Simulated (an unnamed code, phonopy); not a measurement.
## MoS2: gap against volume, fitted and tested on a withheld row

The database entry behind the starting cell differs from later determinations by our own check (about 0.3 % long), so it need not match the best structure at ambient conditions.

System: MoS2, 2 Mo and 4 S in the cell, space group P6_3/mmc. From the study “MoS2 (P6_3/mmc): phonons against volume”.

Method: DFT LDA, scalar-relativistic, plane waves, PAW; PAW set soft_1 (unnamed code). Settings shared by all rows: cutoff 420 eV.

The table, with one value held back:

| volume (Å³/atom) | gap (eV) |
| --- | --- |
| 16.484 | 0.590 |
| 16.738 | 0.659 |
| 16.993 | 0.729 |
| 17.248 | 0.798 |
| 17.503 | 0.868 |
| 17.843 | ? |

**Question.** What gap should the row at volume = 17.843 Å³/atom hold? Fit a suitable law to the other rows.

**Law.** While the same band edges bound the gap, it moves smoothly with the deformation; a parabola in u = ln(V/17.248) holds the slope and its change. In symbols, E_g = c0 + c1 u + c2 u², with gap in eV.

**Fit.** Least squares on 5 rows gives c0 = 0.79828, c1 = 4.70902 and c2 = 2.45953.

| volume (Å³/atom) | u | computed | fit | computed − fit |
| --- | --- | --- | --- | --- |
| 16.484 | -0.045306 | 0.590 | 0.5900 | 0.0000 |
| 16.738 | -0.030015 | 0.659 | 0.6592 | -0.0002 |
| 16.993 | -0.014895 | 0.729 | 0.7287 | 0.0003 |
| 17.248 | 0 | 0.798 | 0.7983 | -0.0003 |
| 17.503 | 0.014676 | 0.868 | 0.8679 | 0.0001 |

The slope at u = 0 is 4.71 eV per unit of ln V, the volume deformation potential of the gap.

**Prediction.** At volume = 17.843 Å³/atom, u = 0.033915, so the law predicts 0.9608 eV. The computed value is 0.960 eV, 0.0008 below the prediction (0.1 % of it). The row lies beyond the fitted rows, so this is an extrapolation. The miss is 4 times the rms residual of the fit, 0.0002.

Wall times in the study that this comes from, which may hold more runs than are used here (unnamed code, LDA, MoS2, 6 atoms, cutoff 420 eV), all on 1 × NVIDIA GB200 with 18 threads of Arm Neoverse V2, shared host:

| run | k-mesh | q-mesh | runs | wall time |
| --- | --- | --- | --- | --- |
| SCF | 6×6×2 | – | 1 | 1.4 s |
| cell relaxation | 12×12×4 | – | 7 | 3.5 to 5.7 s each |
| DFPT phonons | 12×12×4 | 3×3×1 | 6 | 14 to 16 s each |

[Hosts, paths, dates, database ids (printed as entryN), source tags and the programs' standing remarks are cut or masked in the printed files.]

[A step with changed settings may run another functional than the one named; its input shows which.]
